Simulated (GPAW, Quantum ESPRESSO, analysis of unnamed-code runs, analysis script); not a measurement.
# GaN (F-43m):Sn_Ga, transition levels from a 54-atom cell (GPAW)

At which Fermi levels does Sn_Ga in GaN (F-43m) change its charge? Model: a cell of 54 host atoms with 1 Ga taken out and 1 Sn put in.

Program: GPAW 26.7.0. Level of theory: GPAW plane-wave PAW DFT, PBEsol. Results are calculated unless marked as measured.

## (1) The structure

The cell holds 54 atoms: 26 Ga, 27 N and 1 Sn. Its edges and angles: a = 9.536 Å, b = 9.536 Å, c = 9.536 Å, α = 60.0°, β = 60.0°, γ = 60.0°. It derives from GaN (space group F-43m). Nearest the centre at fractional (0.333, 0.667, 0.667): Sn35 at 0.00 Å, N34 at 1.95 Å, N30 at 1.95 Å, N18 at 1.95 Å, N36 at 1.95 Å, Ga47 at 3.18 Å, Ga51 at 3.18 Å, Ga23 at 3.18 Å.

Structure file:

```xyz
54
Lattice="0.0000 6.7431 6.7431 6.7431 0.0000 6.7431 6.7431 6.7431 0.0000" Properties=species:S:1:pos:R:3 pbc="T T T"
Ga    0.0000    0.0000    0.0000
N     1.1239    1.1239    1.1239
Ga    2.2477    2.2477    0.0000
N     3.3716    3.3716    1.1239
Ga    4.4954    4.4954    0.0000
N     5.6193    5.6193    1.1239
Ga    2.2477    0.0000    2.2477
N     3.3716    1.1239    3.3716
Ga    4.4954    2.2477    2.2477
N     5.6193    3.3716    3.3716
Ga    6.7431    4.4954    2.2477
N     7.8670    5.6193    3.3716
Ga    4.4954    0.0000    4.4954
N     5.6193    1.1239    5.6193
Ga    6.7431    2.2477    4.4954
N     7.8670    3.3716    5.6193
Ga    8.9908    4.4954    4.4954
N    10.1147    5.6193    5.6193
Ga    0.0000    2.2477    2.2477
N     1.1239    3.3716    3.3716
Ga    2.2477    4.4954    2.2477
N     3.3716    5.6193    3.3716
Ga    4.4954    6.7431    2.2477
N     5.6193    7.8670    3.3716
Ga    2.2477    2.2477    4.4954
N     3.3716    3.3716    5.6193
Ga    4.4954    4.4954    4.4954
N     5.6193    5.6193    5.6193
Ga    6.7431    6.7431    4.4954
N     7.8670    7.8670    5.6193
Ga    4.4954    2.2477    6.7431
N     5.6193    3.3716    7.8670
Ga    6.7431    4.4954    6.7431
N     7.8670    5.6193    7.8670
Sn    8.9908    6.7431    6.7431
N    10.1147    7.8670    7.8670
Ga    0.0000    4.4954    4.4954
N     1.1239    5.6193    5.6193
Ga    2.2477    6.7431    4.4954
N     3.3716    7.8670    5.6193
Ga    4.4954    8.9908    4.4954
N     5.6193   10.1147    5.6193
Ga    2.2477    4.4954    6.7431
N     3.3716    5.6193    7.8670
Ga    4.4954    6.7431    6.7431
N     5.6193    7.8670    7.8670
Ga    6.7431    8.9908    6.7431
N     7.8670   10.1147    7.8670
Ga    4.4954    4.4954    8.9908
N     5.6193    5.6193   10.1147
Ga    6.7431    6.7431    8.9908
N     7.8670    7.8670   10.1147
Ga    8.9908    8.9908    8.9908
N    10.1147   10.1147   10.1147
```

Known beforehand: the electronic dielectric constant, 6.01, and the static one, 10.54, from a response run on this crystal (DFPT, PBEsol, ph.x of Quantum ESPRESSO) at that run's own cell.

The cell's shortest repeat is 9.5 Å.

## (2) GPAW: the charge states

Each charge needs its own total energy at its own relaxed structure. GPAW starts from the structures that Quantum ESPRESSO relaxed in the same cell. A uniform background keeps charged cells neutral.

Method: GPAW plane-wave PAW DFT, PBEsol. One state in full; the table below says how the others differ.

Input file run.py:

```python
import numpy as np
from ase.io import read, write
from ase.parallel import parprint, world
from gpaw import GPAW, PW
from gpaw import setup_paths
from ase.optimize import BFGS

setup_paths.insert(0, '.')
atoms = read('POSCAR')
calc = GPAW(mode=PW(550),
            xc='PBEsol',
            kpts=[[0.25, 0.25, 0.25]],
            charge=1,
            occupations={'name': 'fermi-dirac', 'width': 0.001},
            nbands=121,
            convergence={'density': 1e-05, 'forces': 0.001},
            maxiter=150,
            symmetry='off',
            txt='gpaw.txt')
atoms.calc = calc
opt = BFGS(atoms, trajectory='relax.traj', logfile='-')
done = opt.run(fmax=0.025, steps=80)
parprint('Converged:', done)
energy = atoms.get_potential_energy()
forces = atoms.get_forces()
parprint(f'Energy: {energy:.6f} eV, largest force {np.linalg.norm(forces, axis=1).max():.4f} eV/A')
calc.write('gs.gpw')
write('final.xyz', atoms)
for s in range(calc.get_number_of_spins()):
    parprint('Levels (eV), spin', s, calc.get_eigenvalues(kpt=0, spin=s)[-16:].round(3))
field = calc.get_electrostatic_potential()
if world.rank == 0:
    np.save('potential.npy', field)
field = calc.get_pseudo_density()
if world.rank == 0:
    np.save('density.npy', field)
```

Input file POSCAR:

```
Ga N  Ga N  Ga N  Ga N  Ga N  Ga N  Ga N  Ga N  Ga N  Ga N  Ga N  Ga N  Ga N  Ga N  Ga N  Ga N  Ga N  Sn N  Ga N  Ga N  Ga N  Ga N  Ga N  Ga N  Ga N  Ga N  Ga N 
 1.0000000000000000
     0.0000000000000000    6.7431053181982090    6.7431053181982090
     6.7431053181982090    0.0000000000000000    6.7431053181982090
     6.7431053181982090    6.7431053181982090    0.0000000000000000
 Ga  N   Ga  N   Ga  N   Ga  N   Ga  N   Ga  N   Ga  N   Ga  N   Ga  N   Ga  N   Ga  N   Ga  N   Ga  N   Ga  N   Ga  N   Ga  N   Ga  N   Sn  N   Ga  N   Ga  N   Ga  N   Ga  N   Ga  N   Ga  N   Ga  N   Ga  N   Ga  N  
   1   1   1   1   1   1   1   1   1   1   1   1   1   1   1   1   1   1   1   1   1   1   1   1   1   1   1   1   1   1   1   1   1   1   1   1   1   1   1   1   1   1   1   1   1   1   1   1   1   1   1   1   1   1
Direct
 -0.0007511883233844  0.0007192021643369  0.0005276665359635
  0.0833287361265497  0.0834580269201410  0.0832866063269213
[... 15 atom lines left out ...]
  0.0711249915007885  0.7538403301157978  0.7536374631083723
[... 2 atom lines left out ...]
  0.3319552416004574  0.0054489653970809  0.3300668220001226
[... 1 atom line left out ...]
  0.3317518978044056  0.0056720524051000  0.6659615348650938
[... 1 atom line left out ...]
  0.3318994717789477  0.3302273655900834  0.0052508785188653
[... 4 atom lines left out ...]
  0.4191200785282734  0.4056557883348568  0.7535872683557913
[... 2 atom lines left out ...]
  0.3318535840913843  0.6658369963667099  0.3301322301787705
  0.4196703464863037  0.7537973793918187  0.4053569736674087
  0.3328259041630049  0.6673881637997902  0.6671255128530985
  0.4205821224392692  0.7544286918066905  0.7544468390193538
[... 10 atom lines left out ...]
  0.6708059621284732  0.3301703116943184  0.6659466401551060
[... 3 atom lines left out ...]
  0.6713693470182762  0.6660608756890606  0.3301085884498084
[... 1 atom line left out ...]
  0.6718766200019873  0.6659601743392810  0.6657765360371122
  0.7490714559044528  0.7507773931205444  0.7508050171194650
```

Command:

```bash
> gpaw-setup -f PBEsol Ga N Sn
> OMP_NUM_THREADS=1 mpirun -n 4 gpaw python run.py > stdout
```

The program printed:

```text
[shortened: banners, details of potentials and solvers, and blank lines are left out]
Input parameters:
  mode=PW(ecut=550.0),
  charge=1,
  convergence={'density': 1e-05, 'forces': 0.001},
  kpts=KPoints(kpts=array([[0.25, 0.25, 0.25]])),
  maxiter=150,
  nbands=121,
  occupations=Occupations(name='fermi-dirac', width=0.001),
  symmetry=Symmetry(point_group=False, time_reversal=False),
  xc=XC(name='PBEsol')
Atoms  # Å, Bohr magnetons
|    | symbol |         x |         y |         z |    initial magnetic moments |
|  0 |     Ga |  0.008408 | -0.001507 | -0.000216 | ( 0.0000,  0.0000,  0.0000) |
[...]
Unit cell  # Å
| periodic |        x |        y |        z |  lengths |    angles |
|      yes | 0.000000 | 6.743105 | 6.743105 | 9.536191 | 60.000000 |
|      yes | 6.743105 | 0.000000 | 6.743105 | 9.536191 | 60.000000 |
|      yes | 6.743105 | 6.743105 | 0.000000 | 9.536191 | 60.000000 |
Number of symmetries: 1
|   | kind |            matrix            |
| 0 |  E   |  1, 0, 0,  0, 1, 0,  0, 0, 1 |
BZ-sampling:
  Number of BZ points: 1
  Number of IBZ points: 1
K-points  # in reciprocal-cell coordinates
|   |                                coordinates |     weight |
| 0 | (  0.25000000,   0.25000000,   0.25000000) | 1.00000000 |
Plane wave coefficients: 17940
Cutoff: 550.0 eV
Spin-components: 1 (collinear spins)
Bands:           121
Projectors:      271
Spin-degeneracy: 2
Datatype:        complex128
Density:
  Valence electrons: 227.0
  Components: 1
  Grid points: [54 54 54]
  Charge: 1.0  # |e|
Potential:
  Grid points: [54 54 54]
species:
  Ga:
    valence: 3
[...]
|iter:   2| | -381.869843 | -1.20 | -0.59 |      |
|iter:   3| | -345.255610 | +0.19 | -0.64 |      |
|iter:   4| | -345.802687 | -1.28 | -1.32 |      |
[...]
|iter:  11| | -345.792425c| -6.44 | -4.41 |      |
|iter:  12| | -345.792425c| -6.83 | -4.76 |      |
|iter:  13| | -345.792425c| -7.55c| -5.02c|      |
|iter:  14| | -345.792425c| -7.58c| -5.49c|-3.52c|
Converged in 14 steps
[...]
Energy contributions relative to reference atoms: (reference = -1581742.416001)
Energy contributions:
  Kinetic:         870.272699
  Coulomb:        -760.507601
  Zero:              0.240632
  External:          0.000000
  Xc:             -455.798155
  Entropy:          -0.000000
[...]
Free energy:    -345.792425
  Extrapolated:   -345.792425
[...]
Fermi level: 6.599
[...]
| band index |      eig [eV] | occ [0-2] |
|          0 |       -14.346 |     2.000 |
[...]
Gap: 2.351 eV
[...]
Forces  # eV/Ang
|        x |        y |        z |
| -0.01794 | -0.00611 | -0.00288 |  # Ga   0
[...]
SCF iterations
|iter     | |      energy | eigst |  dens |force |
[...]
Converged in 9 steps
[...]
Energy contributions relative to reference atoms: (reference = -1581742.416001)
Energy contributions:
  Kinetic:         869.317298
  Coulomb:        -759.561919
  Zero:              0.217935
  External:          0.000000
  Xc:             -455.785111
  Entropy:          -0.000000
[...]
Free energy:    -345.811797
  Extrapolated:   -345.811797
[...]
Fermi level: 6.599
[...]
| band index |      eig [eV] | occ [0-2] |
|          0 |       -14.331 |     2.000 |
[...]
Gap: 2.363 eV
[...]
Forces  # eV/Ang
|        x |        y |        z |
| -0.00342 | -0.00129 | -0.00144 |  # Ga   0
[key lines of the parts left out:]
dipole moment: (-326.699961, -27.249213, -26.830257)  # |e|*Ang
```

Wall time 1.7 min (4 MPI ranks of Intel Xeon 6975P-C (Granite Rapids), shared host); peak memory 1.5 GiB.

The runs, on 4 MPI ranks of Intel Xeon 6975P-C (Granite Rapids), shared host:

| charge | moment held (μB) | k-points | occupations | outcome | force calls | largest force component (eV/Å) | time |
| --- | --- | --- | --- | --- | --- | --- | --- |
| +1 | no spin | one point at (¼, ¼, ¼) | 0.001 eV wide | converged | 5 | 0.010 | 1.7 min |
| +1 | no spin | 2×2×2 shifted by half a step | 0.001 eV wide | converged | 1 | 0.11 | 4.5 min |
| 0 | 1 | one point at (¼, ¼, ¼) | 0.001 eV wide | converged | 5 | 0.0084 | 3.3 min |
| 0 | 1 | 2×2×2 shifted by half a step | 0.001 eV wide | converged | 1 | 0.22 | 13 min |

## (3) Corrections and levels

A charged cell interacts with its periodic copies and the background. The energy of a point charge, screened by the host's static dielectric constant, removes the leading part. The potential at far atoms (Gaussian weight of 0.7 Å), less the host's and less the model's, gives a shift, which enters times the charge.

The host is the defect-free supercell at the same k-points; band edges come from the unit cell, dense mesh. Chemical potentials: Ga (alpha-Ga (Cmce)), N (N2 molecule) and Sn (alpha-Sn (diamond)), in the same program.

GPAW, by state, in eV:

| charge | moment (μB) | energy over the host, electrons at the valence top | point-charge term | shift at far sites | its spread | correction |
| --- | --- | --- | --- | --- | --- | --- |
| +1 | 0 | -1.095 | 0.232 | 0.105 | 0.063 | 0.337 |
| 0 | 1 | 2.056 | 0.000 | 0.156 | 0.054 | 0.000 |

Potentials at atomic sites for charge +1, some of the atoms:

| atom | distance from the model charge, at the starting site (Å) | potential less the host's (eV) | point-charge model (eV) |
| --- | --- | --- | --- |
| N30 | 2.013 | -0.483 | -0.233 |
| N36 | 2.026 | -0.486 | -0.229 |
| Ga25 | 3.214 | 0.098 | -0.010 |
| Ga53 | 3.216 | 0.095 | -0.010 |
| Ga23 | 3.219 | 0.094 | -0.010 |
| Ga5 | 3.221 | 0.098 | -0.010 |
| N52 | 3.724 | 0.164 | 0.034 |
| N6 | 3.727 | 0.164 | 0.034 |
| N28 | 3.729 | 0.166 | 0.035 |
| N12 | 3.733 | 0.166 | 0.035 |
| Ga39 | 4.501 | 0.271 | 0.078 |
| Ga1 | 4.504 | 0.271 | 0.078 |
| N50 | 4.899 | 0.074 | 0.065 |
| N54 | 4.901 | 0.081 | 0.065 |
| Ga37 | 5.502 | 0.239 | 0.078 |
| Ga41 | 5.503 | 0.241 | 0.078 |
| N10 | 5.835 | 0.233 | 0.081 |
| N40 | 5.838 | 0.233 | 0.096 |

Levels between the charges obtained, the lowest state of each, in eV from the valence top:

| level | corrected | uncorrected |
| --- | --- | --- |
| (+1/0) | 2.814 | 3.150 |

Limit set by the element alone; other compounds of these elements are not counted. Chemical potentials from the elements' reference states: Ga 0.00 eV, N -0.99 eV, Sn 0.00 eV. Formation energy by charge state (Ga-rich; gap 1.77 eV):

| charge | at valence top (eV) | at conduction bottom (eV) | correction included (eV) |
| --- | --- | --- | --- |
| +1 | 0.34 | 2.12 | 0.34 |
| 0 | 3.16 | 3.16 | 0.00 |

(Fermi level (eV), lowest formation energy (eV)): (0.00, 0.34), (0.16, 0.51), (0.32, 0.67), (0.48, 0.83), (0.64, 0.99), (0.80, 1.15), (0.97, 1.31), (1.13, 1.47), (1.29, 1.63), (1.45, 1.79), (1.61, 1.96), (1.77, 2.12)

Limit set by the element alone; other compounds of these elements are not counted. Chemical potentials from the elements' reference states: N 0.00 eV, Ga -0.99 eV, Sn 0.00 eV. Formation energies (N-rich), with the Fermi level at the valence top and at the conduction bottom (gap 1.77 eV):

| charge | at valence top (eV) | at conduction bottom (eV) | correction included (eV) |
| --- | --- | --- | --- |
| +1 | -0.65 | 1.12 | 0.34 |
| 0 | 2.16 | 2.16 | 0.00 |

Fermi level (eV), lowest formation energy (eV) and a bar from the least value:
```
     0.00      -0.65 
     0.16      -0.49 ###
     0.32      -0.33 #####
     0.48      -0.17 ########
     0.64      -0.01 ###########
     0.80       0.16 ##############
     0.97       0.32 ################
     1.13       0.48 ###################
     1.29       0.64 ######################
     1.45       0.80 #########################
     1.61       0.96 ###########################
     1.77       1.12 ##############################
```

## (4) What came out

```yaml
gap_of_the_host: 1.77 eV
formation_energy_at_charge_plus_1_fermi_level_at_the_valence_top_the_exchanged_atoms_from_their_elements: 0.34 eV
```

In words: With GPAW, Sn_Ga has no stable level inside the gap between charges 0 and +1 (the lowest state changes at (+1/0) 2.81 eV), in a gap of 1.77 eV. The largest correction, 0.337 eV at charge +1, is 0.232 eV from the point charge and 0.105 eV from the shift. Of the steps between neighbouring charges, (+1/0) (2.81 eV) lies outside the gap. Where such a step puts a carrier into a host band, it costs more at these k-points than at the band edge (no band-filling term is applied), and its value means little; where the carrier stays bound, the too small gap or a large relaxation puts the step outside. At charge 0 the highest filled level, taken at these k-points, reaches the height of the host's conduction bottom or passes it, so a bound state there is at best a resonance with the band. At the relaxations' single k-point the defect-free supercell missed the unit cell's energy by 0.08 eV an atom, so the energies were taken again on a 2×2×2 mesh, where forces reach 0.22 eV/Å: the structures are not quite minima there. Under N-rich conditions the lowest formation energy of the charges run is negative for Fermi levels from 0.00 to 0.65 eV. The foreign element is taken from its own standard phase; compounds that it forms with the host's elements would lower its chemical potential, for oxides and fluorides by several eV, and raise these energies as much. Where the chemical potentials rest on the N2 molecule, as in the limit rich in that element, it is taken at 0 K, with no correction of the binding and no zero-point energy. What this leaves open: PBEsol makes the gap too small and tends to spread out bound carriers; spin–orbit coupling, which can matter with heavy atoms, is left out; force components of up to 0.22 eV/Å remain in a run at the final settings.

[Logs are printed without paths, hosts, clocks, repeated set-up lines and the standing remarks that a program may print on its own settings, such as how far it seeks lower states.]

[Hosts, paths, dates, database ids (printed as entryN), source tags and the programs' standing remarks are cut or masked in the printed files.]

[Where a table of states has a column of steps, it counts the stored structures, which are thinned; the runs took as many ionic steps or more.]

[For some hosts the program warned that the k-mesh of the response run may be too coarse for force constants and the static dielectric constant; such warnings are not shown here.]

[This study's Quantum ESPRESSO runs used version 7.5.]
